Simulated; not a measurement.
# Calculated records

```
! title: λ, α²F and ρ(T) of SrSnP (P4/nmm)
! method: DFT PBEsol, scalar-relativistic, plane waves, PAW; PAW set soft_1
! program: unnamed code
! settings of one run: cutoff 420 eV, 6×6×3 k-mesh, Methfessel-Paxton occupations, smearing width 0.2 eV, 12×12×8 scattering mesh, 2×2×1 q-mesh, PAW set soft 1
! cost: 6 runs, 19 min in all on 8 threads of Arm Neoverse V1, shared host (the runs of this entry)
! notes: The program’s warnings: eigensolver not converged. The q mesh has one point along an axis, so branches along it are rough. The resistivity is not converged: the component that moves most changes by 30 % between the two finest meshes at 300 K. In the run quoted no mode is imaginary at the wavevectors of the 2×2×1 mesh; wavevectors off that mesh are interpolated. The q mesh has a single point along one axis, so the branches along it come from the interpolation and are rough. Only scattering by harmonic phonons counts; impurities, grain boundaries and thermal expansion are left out.
! run: PBEsol, q 2×2×1, k 6×6×3, scattering 12×12×8 (scattering mesh 12×12×8)
! coupling constant λ: 0.501
! log mean phonon energy ħω_log: 9.16 meV
! states at the Fermi level: 0.868 states/eV/spin/cell
! resistivity at 300 K: 29.4, 29.4, 131 μΩ cm (xx, yy, zz)
! Drude plasma energy: 4.69, 4.69, 2.03 eV (xx, yy, zz)
! resistivity times mean free path: 21.8, 21.8, 61.2 × 10⁻¹⁶ Ω m² (xx, yy, zz)
! Hall coefficient at 300 K: -40, -40, -33 (field along x, y, z) × 10⁻¹¹ m³/C
! change between its two finest scattering meshes: λ 50 %, resistivity at 300 K 30 %
! time of that run: 8.7 min
CELL_PARAMETERS angstrom
4.31819 0.00000 0.00000
0.00000 4.31819 0.00000
0.00000 0.00000 8.89637
ATOMIC_POSITIONS crystal
Sr 0.00000 0.50000 0.66748
Sr 0.50000 0.00000 0.33252
Sn 0.50000 0.00000 0.94813
Sn 0.00000 0.50000 0.05187
P 0.00000 0.50000 0.32840
P 0.50000 0.00000 0.67160
```

[Logs are printed without paths, hosts, clocks, repeated set-up lines and the standing remarks that a program may print on its own settings, such as how far it seeks lower states.]

[Hosts, paths, dates, database ids (printed as entryN), source tags and the programs' standing remarks are cut or masked in the printed files.]
